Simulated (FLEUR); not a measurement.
# E(M) of HRh, part 2 of 3

How stiff is the moment of HRh, and are there other minima?

FLEUR MaX-R8.1; PBEsol; all-electron FLAPW, Dirac cores, scalar-relativistic bands.

So far. Step 2 (The free run): After 50 cycles the seed has died away: no moment is left.

### Step 3. No spin polarisation

The input, inp.xml:

```
<?xml version="1.0" encoding="UTF-8" standalone="no"?>
<fleurInput fleurInputVersion="0.39">
   <comment>
      HRh
   </comment>
   <calculationSetup>
      <cutoffs Kmax="4.02" Gmax="12.1" GmaxXC="12.1" numbands="0"/>
      <scfLoop itmax="90" minDistance="0.00002" maxIterBroyd="15" imix="Anderson" alpha="0.05" precondParam="0.0" spinf="2.0" sdNocoIR="T"/>
      <coreElectrons ctail="T" frcor="F" kcrel="0" coretail_lmax="0"/>
      <xcFunctional name="PBEs" relativisticCorrections="F"/>
      <magnetism jspins="1"/>
      <soc l_soc="F" theta="0.0" phi="0.0" spav="F"/>
      <expertModes spex="0" secvar="F"/>
      <geometryOptimization l_f="F" forcealpha="1.0" forcemix="BFGS" epsdisp="0.00001" epsforce="0.00001"/>
      <ldaU l_linMix="F" mixParam="0.05" spinf="1.0"/>
   </calculationSetup>
   <cell>
      <bzIntegration valenceElectrons="16.0" mode="hist" fermiSmearingEnergy="0.00110248">
         <kPointListSelection listName="default-1"/>
         <xi:include xmlns:xi="http://www.w3.org/2001/XInclude" href="kpts.xml"> </xi:include>
      </bzIntegration>
      <xi:include xmlns:xi="http://www.w3.org/2001/XInclude" href="sym.xml"> </xi:include>
      <bulkLattice scale="1.0">
         <bravaisMatrix>
            <row-1>    0.0000000000000000     3.8030339181432549     3.8030339181432549</row-1>
            <row-2>    3.8030339181432549     0.0000000000000000     3.8030339181432549</row-2>
            <row-3>    3.8030339181432549     3.8030339181432549     0.0000000000000000</row-3>
         </bravaisMatrix>
      </bulkLattice>
   </cell>
   <atomSpecies>
      <species name="Hydrogen (H)" element="H" atomicNumber="1">
         <mtSphere radius="1.12" gridPoints="371" logIncrement="0.022"/>
         <atomicCutoffs lmax="6" lnonsphr="4"/>
         <electronConfig flipSpins="F">
            <coreConfig></coreConfig>
            <valenceConfig>(1s1/2)</valenceConfig>
            <stateOccupation state="(1s1/2)" spinUp="0.500000" spinDown="0.500000"/>
         </electronConfig>
         <energyParameters s="1" p="2" d="3" f="4"/>
      </species>
      <species name="Rhodium (Rh)" element="Rh" atomicNumber="45">
         <mtSphere radius="2.58" gridPoints="853" logIncrement="0.015"/>
         <atomicCutoffs lmax="10" lnonsphr="8"/>
         <electronConfig flipSpins="F">
            <coreConfig>(1s1/2) (2s1/2) (2p1/2) (2p3/2) (3s1/2) (3p1/2) (3p3/2) (4s1/2) (3d3/2) (3d5/2)</coreConfig>
            <valenceConfig>(4p1/2) (4p3/2) (5s1/2) (4d3/2) (4d5/2)</valenceConfig>
            <stateOccupation state="(5s1/2)" spinUp="0.500000" spinDown="0.500000"/>
            <stateOccupation state="(4d3/2)" spinUp="1.600000" spinDown="1.600000"/>
            <stateOccupation state="(4d5/2)" spinUp="2.400000" spinDown="2.400000"/>
         </electronConfig>
         <energyParameters s="5" p="5" d="4" f="4"/>
         <lo type="SCLO" l="1" n="4" eDeriv="0"/>
      </species>
   </atomSpecies>
   <atomGroups>
      <atomGroup species="Hydrogen (H)">
         <relPos label="                   1">1.000/2.000 1.000/2.000 1.000/2.000</relPos>
         <force calculate="T" relaxXYZ="TTT"/>
      </atomGroup>
      <atomGroup species="Rhodium (Rh)">
         <relPos label="                   2">.0000000000 .0000000000 .0000000000</relPos>
         <force calculate="T" relaxXYZ="TTT"/>
      </atomGroup>
   </atomGroups>
   <output dos="F" band="F" slice="F">
      <bandDOS minEnergy="-.5*Htr" maxEnergy="0.5*Htr" sigma="0.015" storeEVData="T"/>
      <plotting iplot="0" polar="F">
         <plot TwoD="T" vec1="  1.0  0.0  0.0" vec2="  0.0  1.0  0.0" vec3="  0.0  0.0  1.0" zero="  0.0  0.0  0.0" file="plot"/>
      </plotting>
      <moessbauerParams electricFieldGradient="F" isomerShift="F" coreHyperfine="F" valenceHyperfine="F"/>
   </output>
</fleurInput>
```

The input, crystal.txt:

```
HRh
&input film=F cartesian=F /
0.00000000000  2.01247888180  2.01247888180
2.01247888180  0.00000000000  2.01247888180
2.01247888180  2.01247888180  0.00000000000
1.8897261246
1.0 1.0 1.0

2
1 0.50000000000  0.50000000000  0.50000000000
45 0.00000000000  0.00000000000  0.00000000000

&kpt div1=12 div2=12 div3=12 gamma=T /
```

Command:

```bash
$ OMP_NUM_THREADS=1 inpgen -f crystal.txt > inpgen.log  # inp.xml is then edited as shown
$ OMP_NUM_THREADS=1 mpirun -n 4 fleur_MPI > fleur.log
```

The program printed:

```text
[banner, memory and clock lines left out]
Welcome to FLEUR        (www.flapw.de)
      MaX-Release 8.1          (www.max-centre.eu)

 ========== k-point set info ==========
 Selected k-point list: default-1
 k-point list type: mesh
 12 x 12 x 12
 Number of k points: 72

 [... set-up left out ...]
 Iteration:     1   Distance:      16.24552951 me/bohr^3
Nuclear radius smaller than smallest radial mesh point for atom type 1 -- skipping its core isomer shift
 Iteration:     2   Distance:      13.85601850 me/bohr^3
Nuclear radius smaller than smallest radial mesh point for atom type 1 -- skipping its core isomer shift
 Iteration:     3   Distance:       4.12401718 me/bohr^3
Nuclear radius smaller than smallest radial mesh point for atom type 1 -- skipping its core isomer shift
 Iteration:     4   Distance:       1.61571883 me/bohr^3
Nuclear radius smaller than smallest radial mesh point for atom type 1 -- skipping its core isomer shift
 Iteration:     5   Distance:       1.08333027 me/bohr^3
Nuclear radius smaller than smallest radial mesh point for atom type 1 -- skipping its core isomer shift
 Iteration:     6   Distance:       0.32686048 me/bohr^3
Nuclear radius smaller than smallest radial mesh point for atom type 1 -- skipping its core isomer shift
 Iteration:     7   Distance:       0.10209461 me/bohr^3
Nuclear radius smaller than smallest radial mesh point for atom type 1 -- skipping its core isomer shift
 Iteration:     8   Distance:       0.00924199 me/bohr^3
Nuclear radius smaller than smallest radial mesh point for atom type 1 -- skipping its core isomer shift
 Iteration:     9   Distance:       0.01437311 me/bohr^3
Nuclear radius smaller than smallest radial mesh point for atom type 1 -- skipping its core isomer shift
 Iteration:    10   Distance:       0.00127006 me/bohr^3
Nuclear radius smaller than smallest radial mesh point for atom type 1 -- skipping its core isomer shift
 Iteration:    11   Distance:       0.00059492 me/bohr^3
Nuclear radius smaller than smallest radial mesh point for atom type 1 -- skipping its core isomer shift
 Iteration:    12   Distance:       0.00009091 me/bohr^3
Nuclear radius smaller than smallest radial mesh point for atom type 1 -- skipping its core isomer shift
 Iteration:    13   Distance:       0.00002450 me/bohr^3
Nuclear radius smaller than smallest radial mesh point for atom type 1 -- skipping its core isomer shift
 Iteration:    14   Distance:       0.00000226 me/bohr^3

 ********************************************************************
 Run finished successfully
 Stop message:
   all done
 ********************************************************************

--- out.xml (last complete iteration) ---
<iteration numberForCurrentRun="   14" overallNumber="   14">
         [... left out ...]
         <bandgap value="0.0009409762" units="eV"/>
         <sumValenceSingleParticleEnergies value="-4.6716005768" units="Htr"/>
         <FermiEnergy value="0.4291772455" units="Htr"/>
         [... left out ...]
         <totalEnergy value="    -4783.4874024739" units="Htr">
            <sumOfEigenvalues value="    -2850.8449005419">
               <coreElectrons value="-2846.1732999652"/>
               <valenceElectrons value="-4.6716005768"/>
            </sumOfEigenvalues>
         [... left out ...]
            <freeEnergy value="-4783.4876657924"/>
            <extrapolationTo0K value="-4783.4875341332"/>
         </totalEnergy>
         <densityConvergence units="me/bohr^3">
            <chargeDensity spin="1" distance="0.0000022569"/>
         </densityConvergence>
      </iteration>
```

Run time: 8.9 s. Hardware: 4 MPI ranks of Intel Xeon Platinum 8259CL at 2.50GHz (Skylake/Cascade Lake), shared host; peak memory 0.24 GiB; 35 s of CPU time.

This step gave:

```
free energy                                                       : -130165.3305 eV
program's band gap on this mesh (in a metal only a level spacing) : 9.41e-4 eV
final state                                                       : non-magnetic (no spin polarisation)
```

Its energy lies +0.0 meV a cell from the free run's.

### Step 4. Moment fixed at 0.1 μB

Two Fermi energies hold the total moment; the run starts from the free run's density.

inp.xml: that of step 3 with these lines changed.

```diff
@@ -10,3 +10,3 @@
       <xcFunctional name="PBEs" relativisticCorrections="F"/>
-      <magnetism jspins="1"/>
+      <magnetism jspins="2" fixed_moment="0.1"/>
       <soc l_soc="F" theta="0.0" phi="0.0" spav="F"/>
@@ -41,3 +41,3 @@
       </species>
-      <species name="Rhodium (Rh)" element="Rh" atomicNumber="45">
+      <species name="Rhodium (R1.001" element="Rh" atomicNumber="45">
          <mtSphere radius="2.58" gridPoints="853" logIncrement="0.015"/>
@@ -47,5 +47,5 @@
             <valenceConfig>(4p1/2) (4p3/2) (5s1/2) (4d3/2) (4d5/2)</valenceConfig>
-            <stateOccupation state="(5s1/2)" spinUp="0.500000" spinDown="0.500000"/>
-            <stateOccupation state="(4d3/2)" spinUp="1.600000" spinDown="1.600000"/>
-            <stateOccupation state="(4d5/2)" spinUp="2.400000" spinDown="2.400000"/>
+            <stateOccupation state="(5s1/2)" spinUp="0.5" spinDown="0.5"/>
+            <stateOccupation state="(4d3/2)" spinUp="1.6" spinDown="1.6"/>
+            <stateOccupation state="(4d5/2)" spinUp="2.9005" spinDown="1.8995"/>
          </electronConfig>
@@ -60,3 +60,3 @@
       </atomGroup>
-      <atomGroup species="Rhodium (Rh)">
+      <atomGroup species="Rhodium (R1.001">
          <relPos label="                   2">.0000000000 .0000000000 .0000000000</relPos>
```

Command:

```bash
$ OMP_NUM_THREADS=1 mpirun -n 4 fleur_MPI > fleur.log
```

The program printed:

```text
[banner, memory and clock lines left out]
Welcome to FLEUR        (www.flapw.de)
      MaX-Release 8.1          (www.max-centre.eu)

 ========== k-point set info ==========
 Selected k-point list: default-1
 k-point list type: mesh
 12 x 12 x 12
 Number of k points: 72

 [... set-up left out ...]
 Iteration:     1   Distance:       2.03560208 me/bohr^3
Nuclear radius smaller than smallest radial mesh point for atom type 1 -- skipping its core isomer shift
 Iteration:     2   Distance:       1.94186741 me/bohr^3
Nuclear radius smaller than smallest radial mesh point for atom type 1 -- skipping its core isomer shift
 Iteration:     3   Distance:       0.10266157 me/bohr^3
Nuclear radius smaller than smallest radial mesh point for atom type 1 -- skipping its core isomer shift
 Iteration:     4   Distance:       0.04370789 me/bohr^3
Nuclear radius smaller than smallest radial mesh point for atom type 1 -- skipping its core isomer shift
 Iteration:     5   Distance:       0.01150490 me/bohr^3
Nuclear radius smaller than smallest radial mesh point for atom type 1 -- skipping its core isomer shift
 Iteration:     6   Distance:       0.00390910 me/bohr^3
Nuclear radius smaller than smallest radial mesh point for atom type 1 -- skipping its core isomer shift
 Iteration:     7   Distance:       0.00221603 me/bohr^3
Nuclear radius smaller than smallest radial mesh point for atom type 1 -- skipping its core isomer shift
 Iteration:     8   Distance:       0.00041812 me/bohr^3
Nuclear radius smaller than smallest radial mesh point for atom type 1 -- skipping its core isomer shift
 Iteration:     9   Distance:       0.00020630 me/bohr^3
Nuclear radius smaller than smallest radial mesh point for atom type 1 -- skipping its core isomer shift
 Iteration:    10   Distance:       0.00004825 me/bohr^3
Nuclear radius smaller than smallest radial mesh point for atom type 1 -- skipping its core isomer shift
 Iteration:    11   Distance:       0.00003467 me/bohr^3
Nuclear radius smaller than smallest radial mesh point for atom type 1 -- skipping its core isomer shift
 Iteration:    12   Distance:       0.00001572 me/bohr^3

 ********************************************************************
 Run finished successfully
 Stop message:
   all done
 ********************************************************************

--- out.xml (last complete iteration) ---
<iteration numberForCurrentRun="   12" overallNumber="   62">
         [... left out ...]
         <bandgap value="0.0159182296" units="eV"/>
         <sumValenceSingleParticleEnergies value="-2.3237126410" units="Htr"/>
         <bandgap value="0.0028447507" units="eV"/>
         <sumValenceSingleParticleEnergies value="-4.6714688671" units="Htr"/>
         <FermiEnergy value="0.4291146670" units="Htr"/>
         <FixedTotalMoment fermiEnergyUp="0.4291637086" fermiEnergyDown="0.4291146670" units="Htr"/>
         [... left out ...]
         <magneticMomentsInMTSpheres units="muBohr">
            <globalMagMoment atomType="1" vec="0.00000   0.00000  -0.00096"/>
            <globalMagMoment atomType="2" vec="0.00000   0.00000   0.10279"/>
         </magneticMomentsInMTSpheres>
         [... left out ...]
         <totalEnergy value="    -4783.4874046171" units="Htr">
            <sumOfEigenvalues value="    -2850.8439898629">
               <coreElectrons value="-2846.1725209958"/>
               <valenceElectrons value="-4.6714688671"/>
            </sumOfEigenvalues>
         [... left out ...]
            <freeEnergy value="-4783.4876645926"/>
            <extrapolationTo0K value="-4783.4875346049"/>
         </totalEnergy>
         <densityConvergence units="me/bohr^3">
            <chargeDensity spin="1" distance="0.0000084891"/>
            <chargeDensity spin="2" distance="0.0000073652"/>
            <overallChargeDensity distance="0.0000023426"/>
            <spinDensity distance="0.0000157205"/>
         </densityConvergence>
      </iteration>
```

Run time: 11 s. Hardware: 4 MPI ranks; peak memory 0.26 GiB.

Read from the output:

```yaml
magnetization: 0.1 μB
```

Its energy lies +0.0 meV a cell from the free run's.

### Step 5. Moment fixed at 0.2 μB

inp.xml: that of step 4 with these lines changed.

```diff
@@ -10,3 +10,3 @@
       <xcFunctional name="PBEs" relativisticCorrections="F"/>
-      <magnetism jspins="2" fixed_moment="0.1"/>
+      <magnetism jspins="2" fixed_moment="0.2"/>
       <soc l_soc="F" theta="0.0" phi="0.0" spav="F"/>
```

The program printed:

```text
[banner, memory and clock lines left out]
Welcome to FLEUR        (www.flapw.de)
      MaX-Release 8.1          (www.max-centre.eu)

 ========== k-point set info ==========
 Selected k-point list: default-1
 k-point list type: mesh
 12 x 12 x 12
 Number of k points: 72

 [... set-up left out ...]
 Iteration:     1   Distance:       4.06430522 me/bohr^3
Nuclear radius smaller than smallest radial mesh point for atom type 1 -- skipping its core isomer shift
 Iteration:     2   Distance:       3.87722163 me/bohr^3
[...]
<sumOfEigenvalues value="    -2850.8414313343">
               <coreElectrons value="-2846.1703079981"/>
               <valenceElectrons value="-4.6711233362"/>
            </sumOfEigenvalues>
         [... left out ...]
            <freeEnergy value="-4783.4876588526"/>
            <extrapolationTo0K value="-4783.4875375566"/>
         </totalEnergy>
         <densityConvergence units="me/bohr^3">
            <chargeDensity spin="1" distance="0.0000008867"/>
            <chargeDensity spin="2" distance="0.0000015195"/>
            <overallChargeDensity distance="0.0000022404"/>
            <spinDensity distance="0.0000010820"/>
         </densityConvergence>
      </iteration>
```

Wall time 11 s (4 MPI ranks); peak memory 0.26 GiB; 45 s of CPU time.

Numbers from this step:

| Item | Value |
| --- | --- |
| magnetization | 0.2 μB |

Its energy lies +0.2 meV a cell from the free run's.

(Continued in part 3 of 3.)

[Logs and program files are shortened in this print: banners, set-up blocks, solver, clock and traceback lines can be left out without a mark of their own.]

[Logs are printed without paths, hosts, clocks, repeated set-up lines and the standing remarks that a program may print on its own settings, such as how far it seeks lower states.]

[Hosts, paths, dates, database ids (printed as entryN), source tags and the programs' standing remarks are cut or masked in the printed files.]

[Where a cell is said to come from a database of computed structures, the database is the Materials Project.]
